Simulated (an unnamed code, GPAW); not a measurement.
# Optical response of a layer of InTe (model structure)

Aim: how much light one layer of InTe (model structure) absorbs, and at which energies. The cell was made here by substitution or stacking, whether or not such a phase is known. The cell is first relaxed with the unnamed code.

Main program and level: GPAW 26.7.0; DFT, revPBE, plane-wave PAW (GPAW data sets), scalar-relativistic, RPA, optical limit.

## 1. Set-up

The cell holds 4 atoms: 2 Te and 2 In. Cell: a = 4.298 Å, b = 4.298 Å, c = 35.071 Å, α = 90.0°, β = 90.0°, γ = 120.0°. All Se replaced by Te in a single layer of InSe. Vacuum lies along c. The height across the vacuum is the one that the program set for its solve, not the one typed.

As a file:

```cif
data_structure
_symmetry_space_group_name_H-M 'P 1'
_symmetry_Int_Tables_number 1
_cell_length_a 4.2976
_cell_length_b 4.2976
_cell_length_c 35.0709
_cell_angle_alpha 90.000
_cell_angle_beta 90.000
_cell_angle_gamma 120.000
_cell_volume 560.95
loop_
_atom_site_label
_atom_site_type_symbol
_atom_site_fract_x
_atom_site_fract_y
_atom_site_fract_z
_atom_site_occupancy
Te1 Te 0.33333 0.66667 0.38412 1
Te2 Te 0.33333 0.66667 0.22343 1
In3 In 0.00000 0.00000 0.34607 1
In4 In 0.00000 0.00000 0.26148 1
```

## 2. Relaxation

Spectra hang on bond lengths, so the cell is first brought to its minimum.

This step: DFT, revPBE, plane-wave PAW, default files, scalar-relativistic, relaxation (unnamed code).

The input, input.yaml:

```yaml
crystal:
  lattice:
    - [4.2975840272, 2.9e-09, 0.0]
    - [-2.1487920161, 3.721816941, 0.0]
    - [0.0, 0.0, 21.30730456]
  atoms:
    - { symbol: Te, position: [0.3333333333, 0.6666666667, 0.63224258] }
    - { symbol: Te, position: [0.3333333333, 0.6666666667, 0.36775742] }
    - { symbol: In, position: [0.0, 0.0, 0.56962125] }
    - { symbol: In, position: [0.0, 0.0, 0.43037875] }
  periodic: [true, true, false]
kpoints:
  mp_grid: { grid: [6, 6, 1] }
scf:
  occupations: { method: fermi_dirac, width: 0.05 }
hamiltonian:
  xc: revpbe
output:
  forces: true
  stress: true
relax:
  f_tol: 0.02
  max_steps: 50
  cell: {}
```

Launch:

```sh
$ dft run input.yaml --threads 1 --pin off --max-ram 4096MiB --backend cpu --events-out ev --progress --plain --runs-dir out
```

Numbers of over 12 decimals in the logs are rounded to 6 here.

The program printed:

```text
Warning: crystal.periodic: the lattice vector that does not repeat stood 0.000° off the slab's normal, 21.307 Å along it as the deck builds it. The run solves the slab on a vector along the normal, 35.071 Å long, with every atom where it was (on the deck's vector they left 15.67 Å outside them, and the widest stretch free of ions among them is 2.97 Å). A fractional position that the run reports is one of the run's ce [...]
crystal.periodic: the lattice vector that does not repeat stood 0.000° off the slab's normal, 21.307 Å along it as the deck builds it. The run solves the slab on a vector along the normal, 35.071 Å long, with every atom where it was (on the deck's vector they left 15.67 Å outside them, and the widest stretch free of ions among them is 2.97 Å). A fractional position that the run reports is one of the run's cell, which [...]
Engine: dft, aarch64-unknown-linux-gnu
Pseudopotentials: kind: paw
Pseudopotential: Te, paw, valence charge 16, recommended cutoff 420 eV (normal), Te.paw
Pseudopotential: In, paw, valence charge 13, recommended cutoff 420 eV (normal), In.paw
Functional definition: revPBE
  parameter kappa = 1.245
  parameter beta = 0.066725
  exchange = pbe_x(kappa = kappa, mu = beta*pi^2/3)
  correlation = pbe_c(beta = beta)
Crystal: 4 atoms, lattice volume = 560.953 Å³
Basis set: ecut = 420 eV, 10911 PW (Γ), exchange–correlation on 60×60×480 points (8 copies of the dense FFT grid, shifted against one another)
Bands: 35, of which v1, the nominal top of the filled ones, is band 29 counted from 1 (28 counted from 0)
Symmetry: 12 space group operations
Space group: P-6m2 (ITA 187), of the structure as read, at distance tolerance 8.2e-5 Å
k-points: 7 of 36 (time reversal used)
Non-local potential: Te, projectors of the file, l = 0: 2, l = 1: 2, l = 2: 2, l = 3: 2
Non-local potential: In, projectors of the file, l = 0: 2, l = 1: 2, l = 2: 2, l = 3: 2
PAW form: soft (Blöchl's): semilocal exchange-correlation on the pseudo side does not see the compensation charge
PAW frozen core: Te, regenerated for the run's functional, and the local potential with it (the file was generated under x = pbe(κ = 0.804, μ = 0.219515), c = pbe(β = 0.066725))
PAW frozen core: In, regenerated for the run's functional, and the local potential with it (the file was generated under x = pbe(κ = 0.804, μ = 0.219515), c = pbe(β = 0.066725))
PAW one-centre angular grid: Te, 590 points (default); XC on 64 Gauss nodes
PAW one-centre angular grid: In, 590 points (default); XC on 64 Gauss nodes
Initial density: superposition of atomic densities (neutral atoms: chi_scale 0, normalization atom), corrected by the library's trained network
Initial wavefunctions: pseudopotential atomic-orbital guess
Functional: x = revpbe(κ = 1.245, μ = 0.219515), c = pbe(β = 0.066725)
SCF iter   1: F=—  HF=-25181.629296 eV  |F-HF|=—  |Δ(HF+E_count)|=         —  Δρ=1.08e-3  dr2=5.46e-3  ethr=1.77e-3  ⟨swp⟩=13.0  Hψ=1514  notcnv=0
preconditioner: auto → Resta (q_TF=auto, 1.869 Å⁻¹)  ε∞=1.5  [insulator: Δε(μ)=1.486 eV  Ē_g=13.241 eV  σ=0.050 eV  W_gap=1.00  n_scr=74 (ndim 8)  ℏωp=9.7 eV  f_vac=0.725  D(μ)=0.00/eV (n_scr^D=0)  ε∞_Penn≈1.5  vacuum switching on, ρ_ref=1.3e-2 e/Å³]
SCF iter   2: F=—  HF=-25181.627523 eV  |F-HF|=—  |Δ(HF+E_count)|=   1.77e-3  Δρ=3.98e-4  dr2=9.78e-4  ethr=9.42e-6  ⟨swp⟩=3.1  Hψ=674  notcnv=0  defer=6
SCF iter   3: F=—  HF=-25181.628166 eV  |F-HF|=—  |Δ(HF+E_count)|=   6.43e-4  Δρ=1.35e-4  dr2=9.89e-5  ethr=1.69e-6  ⟨swp⟩=4.0  Hψ=540  notcnv=0  defer=6
SCF iter   4: F=—  HF=-25181.628221 eV  |F-HF|=—  |Δ(HF+E_count)|=   5.53e-5  Δρ=3.63e-5  dr2=3.14e-5  ethr=1.70e-7  ⟨swp⟩=4.0  Hψ=568  notcnv=0  defer=6
SCF iter   5: F=—  HF=-25181.628227 eV  |F-HF|=—  |Δ(HF+E_count)|=   6.28e-6  Δρ=2.18e-5  dr2=9.18e-6  ethr=5.41e-8  ⟨swp⟩=3.1  Hψ=424  notcnv=0  defer=6
SCF iter   6: F=—  HF=-25181.628232 eV  |F-HF|=—  |Δ(HF+E_count)|=   4.51e-6  Δρ=9.30e-6  dr2=7.14e-7  ethr=1.58e-8  ⟨swp⟩=3.3  Hψ=410  notcnv=0  defer=6
SCF iter   7: F=-25181.628233 eV  HF=-25181.628233 eV  |F-HF|=1.40e-7  |Δ(HF+E_count)|=   1.35e-6  Δρ=2.96e-6  dr2=5.59e-8  ethr=1.72e-10  ⟨swp⟩=5.0  Hψ=1259  notcnv=0
SCF 1 converged in 7 iterations: F = -25181.628233 eV  dr2 = 5.59e-8
  greatest PAW one-centre occupation: 0.997 electrons in one spin orbital (limit 2), on the Te atom at site 0 (counted from 0), in its partial waves of l = 2
relax step   1: F+E_penalty+E_count = -25181.62823343 eV  Δ(F+E_penalty+E_count) = +0.000e0 eV  max|allowed force component| = 1.083e0 eV/Å  Δτ_max = 0.0000 Å  P = +3.493 N/m  Ω = 560.953 Å³  fix = [c, alpha, beta]  reactions: c +0.000 N/m  (7 SCF iters, dr2 threshold 1.00e-7 eV, accepted)
Crystal: 4 atoms, lattice volume = 581.707 Å³
Basis set: ecut = 420 eV, 11463 PW (Γ), exchange–correlation on 60×60×480 points (8 copies of the dense FFT grid, shifted against one another)
Initial density: handed on by an earlier stage of this run
Initial wavefunctions: those handed on with the density
iter 1 solved again at ethr=1.91e-4 eV; its pass at ethr=3.10e-3 eV (dr2=1.11e-1 eV) is discarded
SCF iter   1: F=—  HF=-25181.524818 eV  |F-HF|=—  |Δ(HF+E_count)|=         —  Δρ=4.06e-3  dr2=1.10e-1  ethr=1.91e-4  ⟨swp⟩=2.9  Hψ=1622  notcnv=0
preconditioner: auto → Resta (q_TF=auto, 1.858 Å⁻¹)  ε∞=1.5  [insulator: Δε(μ)=1.596 eV  Ē_g=12.929 eV  σ=0.050 eV  W_gap=1.00  n_scr=74 (ndim 8)  ℏωp=9.5 eV  f_vac=0.726  D(μ)=0.00/eV (n_scr^D=0)  ε∞_Penn≈1.5  vacuum switching on, ρ_ref=1.2e-2 e/Å³]
SCF iter   2: F=—  HF=-25181.509923 eV  |F-HF|=—  |Δ(HF+E_count)|=   1.49e-2  Δρ=2.28e-3  dr2=7.22e-2  ethr=1.90e-4  ⟨swp⟩=4.0  Hψ=443  notcnv=0
SCF iter   3: F=—  HF=-25181.502036 eV  |F-HF|=—  |Δ(HF+E_count)|=   7.89e-3  Δρ=1.22e-3  dr2=1.98e-2  ethr=1.24e-4  ⟨swp⟩=3.6  Hψ=489  notcnv=0  defer=7
SCF iter   4: F=—  HF=-25181.500077 eV  |F-HF|=—  |Δ(HF+E_count)|=   1.96e-3  Δρ=5.72e-4  dr2=3.40e-3  ethr=3.42e-5  ⟨swp⟩=2.0  Hψ=262  notcnv=0  defer=7
SCF iter   5: F=—  HF=-25181.499907 eV  |F-HF|=—  |Δ(HF+E_count)|=   1.69e-4  Δρ=1.29e-4  dr2=1.36e-4  ethr=5.86e-6  ⟨swp⟩=2.6  Hψ=325  notcnv=0  defer=7
SCF iter   6: F=—  HF=-25181.499842 eV  |F-HF|=—  |Δ(HF+E_count)|=   6.51e-5  Δρ=2.31e-5  dr2=4.27e-6  ethr=2.34e-7  ⟨swp⟩=2.7  Hψ=418  notcnv=0  defer=7
SCF iter   7: F=—  HF=-25181.499845 eV  |F-HF|=—  |Δ(HF+E_count)|=   3.21e-6  Δρ=1.04e-5  dr2=5.85e-7  ethr=7.36e-9  ⟨swp⟩=3.3  Hψ=519  notcnv=0  defer=7
SCF iter   8: F=-25181.499845 eV  HF=-25181.499845 eV  |F-HF|=7.66e-9  |Δ(HF+E_count)|=   1.90e-7  Δρ=1.59e-6  dr2=2.55e-8  ethr=6.90e-10  ⟨swp⟩=6.0  Hψ=980  notcnv=0
[...]
SCF iter   1: F=—  HF=-25181.792482 eV  |F-HF|=—  |Δ(HF+E_count)|=         —  Δρ=3.05e-3  dr2=4.06e-2  ethr=6.97e-5  ⟨swp⟩=3.0  Hψ=1594  notcnv=0
preconditioner: auto → Resta (q_TF=auto, 1.856 Å⁻¹)  ε∞=1.5  [insulator: Δε(μ)=1.480 eV  Ē_g=13.077 eV  σ=0.050 eV  W_gap=1.00  n_scr=74 (ndim 8)  ℏωp=9.5 eV  f_vac=0.726  D(μ)=0.00/eV (n_scr^D=0)  ε∞_Penn≈1.5  vacuum switching on, ρ_ref=1.2e-2 e/Å³]
SCF iter   2: F=—  HF=-25181.782247 eV  |F-HF|=—  |Δ(HF+E_count)|=   1.02e-2  Δρ=1.40e-3  dr2=1.26e-2  ethr=6.97e-5  ⟨swp⟩=2.9  Hψ=428  notcnv=0
SCF iter   3: F=—  HF=-25181.781809 eV  |F-HF|=—  |Δ(HF+E_count)|=   4.39e-4  Δρ=6.11e-4  dr2=1.07e-2  ethr=2.16e-5  ⟨swp⟩=3.0  Hψ=458  notcnv=0
SCF iter   4: F=—  HF=-25181.780216 eV  |F-HF|=—  |Δ(HF+E_count)|=   1.59e-3  Δρ=1.62e-4  dr2=1.71e-4  ethr=1.85e-5  ⟨swp⟩=2.6  Hψ=319  notcnv=0
SCF iter   5: F=—  HF=-25181.780255 eV  |F-HF|=—  |Δ(HF+E_count)|=   3.86e-5  Δρ=4.79e-5  dr2=1.19e-5  ethr=2.95e-7  ⟨swp⟩=3.0  Hψ=440  notcnv=0  defer=1
SCF iter   6: F=—  HF=-25181.780290 eV  |F-HF|=—  |Δ(HF+E_count)|=   3.49e-5  Δρ=1.18e-5  dr2=6.15e-7  ethr=2.05e-8  ⟨swp⟩=3.1  Hψ=473  notcnv=0  defer=1
SCF iter   7: F=—  HF=-25181.780181 eV  |F-HF|=—  |Δ(HF+E_count)|=   1.09e-4  Δρ=3.02e-6  dr2=7.95e-8  ethr=1.06e-9  ⟨swp⟩=2.9  Hψ=496  notcnv=0  defer=1
SCF iter   8: F=—  HF=-25181.780181 eV  |F-HF|=—  |Δ(HF+E_count)|=   6.63e-8  Δρ=8.31e-7  dr2=4.00e-9  ethr=1.37e-10  ⟨swp⟩=2.9  Hψ=453  notcnv=0  defer=1
SCF iter   9: F=—  HF=-25181.780181 eV  |F-HF|=—  |Δ(HF+E_count)|=   9.59e-9  Δρ=2.57e-7  dr2=3.98e-10  ethr=6.89e-12  ⟨swp⟩=2.9  Hψ=504  notcnv=0  defer=1
SCF iter  10: F=—  HF=-25181.780181 eV  |F-HF|=—  |Δ(HF+E_count)|=  8.88e-10  Δρ=6.66e-8  dr2=3.62e-11  ethr=1.00e-12  ⟨swp⟩=2.7  Hψ=475  notcnv=0  defer=1
SCF iter  11: F=-25181.780181 eV  HF=-25181.780181 eV  |F-HF|=2.91e-11  |Δ(HF+E_count)|=  2.91e-11  Δρ=2.78e-8  dr2=4.46e-12  ethr=1.00e-12  ⟨swp⟩=8.9  Hψ=1373  notcnv=0
SCF 3 converged in 11 iterations: F = -25181.780181 eV  dr2 = 4.46e-12
  greatest PAW one-centre occupation: 0.997 electrons in one spin orbital (limit 2), on the Te atom at site 1 (counted from 0), in its partial waves of l = 2
relax step   3: F+E_penalty+E_count = -25181.78018136 eV  Δ(F+E_penalty+E_count) = -1.519e-1 eV  max|allowed force component| = 6.316e-2 eV/Å  Δτ_max = 0.0467 Å  P = +0.518 N/m  Ω = 585.315 Å³  energy of the carried Pulay correction = -1.211e-3 eV  fix = [c, alpha, beta]  reactions: c +0.000 N/m  (11 SCF iters, accepted)
[...]
relax step   4: F+E_penalty+E_count = -25181.78798037 eV  Δ(F+E_penalty+E_count) = -7.799e-3 eV  max|allowed force component| = 4.903e-2 eV/Å  Δτ_max = 0.0408 Å  P = +0.151 N/m  Ω = 594.966 Å³  energy of the carried Pulay correction = -1.668e-3 eV  fix = [c, alpha, beta]  reactions: c +0.000 N/m  (6 SCF iters, dr2 threshold 2.74e-7 eV, accepted)
[...]
relax step   5: F+E_penalty+E_count = -25181.78869884 eV  Δ(F+E_penalty+E_count) = -7.185e-4 eV  max|allowed force component| = 3.647e-3 eV/Å  Δτ_max = 0.0048 Å  P = +0.021 N/m  Ω = 598.836 Å³  energy of the carried Pulay correction = -1.848e-3 eV  fix = [c, alpha, beta]  reactions: c +0.000 N/m  (5 SCF iters, dr2 threshold 1.50e-7 eV, accepted)
Initial wavefunctions: pseudopotential atomic-orbital guess (no wavefunctions were taken with the density)
iter 1 solved again at ethr=7.63e-7 eV; its pass at ethr=3.10e-3 eV (dr2=4.43e-4 eV) is discarded
SCF iter   1: F=—  HF=-25181.782111 eV  |F-HF|=—  |Δ(HF+E_count)|=         —  Δρ=1.27e-4  dr2=6.93e-6  ethr=7.63e-7  ⟨swp⟩=5.6  Hψ=2340  notcnv=0
preconditioner: auto → Resta (q_TF=auto, 1.849 Å⁻¹)  ε∞=1.5  [insulator: Δε(μ)=1.254 eV  Ē_g=13.009 eV  σ=0.050 eV  W_gap=1.00  n_scr=74 (ndim 8)  ℏωp=9.4 eV  f_vac=0.729  D(μ)=0.00/eV (n_scr^D=0)  ε∞_Penn≈1.5  vacuum switching on, ρ_ref=1.2e-2 e/Å³]
SCF iter   2: F=—  HF=-25181.787610 eV  |F-HF|=—  |Δ(HF+E_count)|=   5.50e-3  Δρ=6.25e-5  dr2=3.83e-6  ethr=1.19e-8  ⟨swp⟩=4.1  Hψ=565  notcnv=0
SCF iter   3: F=—  HF=-25181.789602 eV  |F-HF|=—  |Δ(HF+E_count)|=   1.99e-3  Δρ=3.20e-5  dr2=2.30e-6  ethr=6.60e-9  ⟨swp⟩=3.7  Hψ=500  notcnv=0
SCF iter   4: F=—  HF=-25181.790211 eV  |F-HF|=—  |Δ(HF+E_count)|=   6.09e-4  Δρ=1.39e-5  dr2=1.30e-7  ethr=3.97e-9  ⟨swp⟩=3.1  Hψ=408  notcnv=0
SCF iter   5: F=—  HF=-25181.790401 eV  |F-HF|=—  |Δ(HF+E_count)|=   1.90e-4  Δρ=1.96e-6  dr2=8.65e-9  ethr=2.25e-10  ⟨swp⟩=4.0  Hψ=624  notcnv=0
SCF iter   6: F=—  HF=-25181.790407 eV  |F-HF|=—  |Δ(HF+E_count)|=   6.25e-6  Δρ=4.17e-7  dr2=1.13e-9  ethr=1.49e-11  ⟨swp⟩=2.7  Hψ=473  notcnv=0
SCF iter   7: F=—  HF=-25181.790407 eV  |F-HF|=—  |Δ(HF+E_count)|=   3.19e-7  Δρ=1.06e-7  dr2=8.71e-11  ethr=1.94e-12  ⟨swp⟩=3.6  Hψ=472  notcnv=0
SCF iter   8: F=-25181.790407 eV  HF=-25181.790407 eV  |F-HF|=1.05e-8  |Δ(HF+E_count)|=   1.32e-8  Δρ=4.32e-8  dr2=1.45e-11  ethr=1.00e-12  ⟨swp⟩=9.1  Hψ=1403  notcnv=0
SCF 6 converged in 8 iterations: F = -25181.790407 eV  dr2 = 1.45e-11
relax step   6: F+E_penalty+E_count = -25181.79040729 eV  Δ(F+E_penalty+E_count) = -1.708e-3 eV  max|allowed force component| = 3.764e-3 eV/Å  Δτ_max = 0.0000 Å  P = +0.015 N/m  Ω = 598.836 Å³  fix = [c, alpha, beta]  reactions: c +0.000 N/m  stress off target by 1.51e-2 N/m on what of the cell is left free  SCF on the basis re-selected at this cell (its energy is not comparable with the rows above)  (8 SCF iters)
basis re-selected at this cell: Δ(F+E_penalty+E_count) = -1.708e-3 eV, ΔP = -0.006 N/m vs the last step (what re-selecting the basis moved, of the pressure what is left beyond the Pulay correction that the steps carried, after the strain that the cell walked since its last selection, with what the two solves' SCF thresholds leave and, on support functions, any second-order correction that the steps lacked; it is no m [...]
SCF converged after 8 iterations
Free energy (F): -25181.790407 eV
Harris-Foulkes:  -25181.790407 eV  (|F-HF|=1.05e-8)
Internal energy: -25181.790407 eV  (E = F + TS)
E sigma→0 (E₀):  -25181.790407 eV
Entropy (-TS):   -0.000001 eV (-0.000 meV/atom)
Fermi energy:    -4.674355 eV
--- Per-component energies (eV) ---
  E_band       = -1381.586789
  E_kinetic    = 842.489042
  E_local      = -114034.455650  (includes V_loc(G=0)·N_el)
  E_nonlocal   = 111.771943
  E_hartree    = 56733.524880
  E_xc         = -678.126268
  E_vxc        = -402.964149  (∫ρ·V_xc dr)
  E_paw        = -17658.524183  (= ΣΔE_a)
  E_vpaw       = -1365.476992  (= ΣTr[D̂ρ^β])
  E_aug_tail   = -0.000317  (compensation charges beyond the density's cutoff)
  E_ewald      = 49501.489144
  E_core_change = 0.041002  (= ΣΔE_core)
  E_smearing   = -0.000001  (= −TS)
  E_closure    = 0.000000  (closes the sum)
  Σ components = -25181.790407   (vs F -25181.790407, Δ=0.00e0)
--- Forces (eV/Å), atoms counted from 1 ---
  atom   1  Te    -0.00000000    -0.00000000    -0.00165049
  atom   2  Te    -0.00000000    -0.00000000     0.00165049
  atom   3  In     0.00000000     0.00000000     0.00376359
  atom   4  In     0.00000000     0.00000000    -0.00376359
  max |Σ_I F_I| component: 3.35e-17 eV/Å
--- 2D stress c σ (N/m, compression-positive) ---
        0.015094      -0.000000      -0.000000
       -0.000000       0.015094      -0.000000
       -0.000000      -0.000000       0.000000
  P = ½ c Tr σ = 0.0151 N/m
--- Relaxed structure (5 steps of the walk, 4 accepted, 1 SCFs on fresh bases) ---
  F+E_penalty+E_count = -25181.79040729 eV   max|allowed force component| = 3.764e-3 eV/Å   (the final SCF, on the basis selected at the relaxed cell)
  cell:  # Å, volume = 598.8365 Å³
    - [4.440329, 2.989479829642514e-9, 0]
    - [-2.220165, 3.845438, 0]
    - [0, 0, 35.070932]
  atoms:
    - { symbol: Te, position: [0.333333, 0.666667, 0.383648] }
    - { symbol: Te, position: [0.333333, 0.666667, 0.223901] }
    - { symbol: In, position: [-1.6439810432168793e-17, 1.8503717076202506e-17, 0.344423] }
    - { symbol: In, position: [-1.5941694448423367e-17, 1.8503717075815265e-17, 0.263125] }
```

Elapsed: 58 s, on 1 thread of Arm Neoverse V2, shared host; peak memory 0.62 GiB.

With the open boundary the program solves in a cell lengthened to 35.1 Å along the normal; volumes below are of that cell.

Step by step:

```csv
step,energy less that of the first step (eV),largest force component (eV/Å),volume (Å³)
1,0.0000,1.0829,560.95
2,0.1284,2.2593,581.71
3,-0.1519,0.0632,585.32
4,-0.1597,0.0490,594.97
5,-0.1605,0.0036,598.84
6*,-0.1622,0.0038,598.84
```

Relaxation steps marked * repeat the geometry before them on a plane-wave basis chosen anew for their cell, so energy and pressure can jump there. Relaxation step 2 was tried and not accepted.

Forces are held to the 12 operations that the run works with; a distortion that breaks them can't arise in this run.

```csv
cell as run,before,after,change
a (Å),4.298,4.440,+3.3 %
b (Å),4.298,4.440,+3.3 %
```

The atoms that moved most (Å, along periodic axes as changes of fractional coordinates times the final cell, across vacuum about the mean position):

```csv
atom,dx,dy,dz,length
In3,0.000,0.000,-0.058,0.058
In4,0.000,0.000,0.058,0.058
Te2,0.000,0.000,0.016,0.016
Te1,0.000,0.000,-0.016,0.016
```

Final coordinates:

```xyz
4
Lattice="4.4403 0.0000 0.0000 -2.2202 3.8454 0.0000 0.0000 0.0000 35.0709" Properties=species:S:1:pos:R:3
Te    0.0000    2.5636   13.4549
Te    0.0000    2.5636    7.8524
In    0.0000    0.0000   12.0792
In    0.0000    0.0000    9.2281
```

The relaxation ends with a largest force component of 0.0038 eV/Å.

(Continued in part 2 of 2.)

[Machine, clock and banner lines and Python warnings are left out of the logs.]

[Logs are printed without paths, hosts, clocks, repeated set-up lines and the standing remarks that a program may print on its own settings, such as how far it seeks lower states.]

[Hosts, paths, dates, database ids (printed as entryN), source tags and the programs' standing remarks are cut or masked in the printed files.]
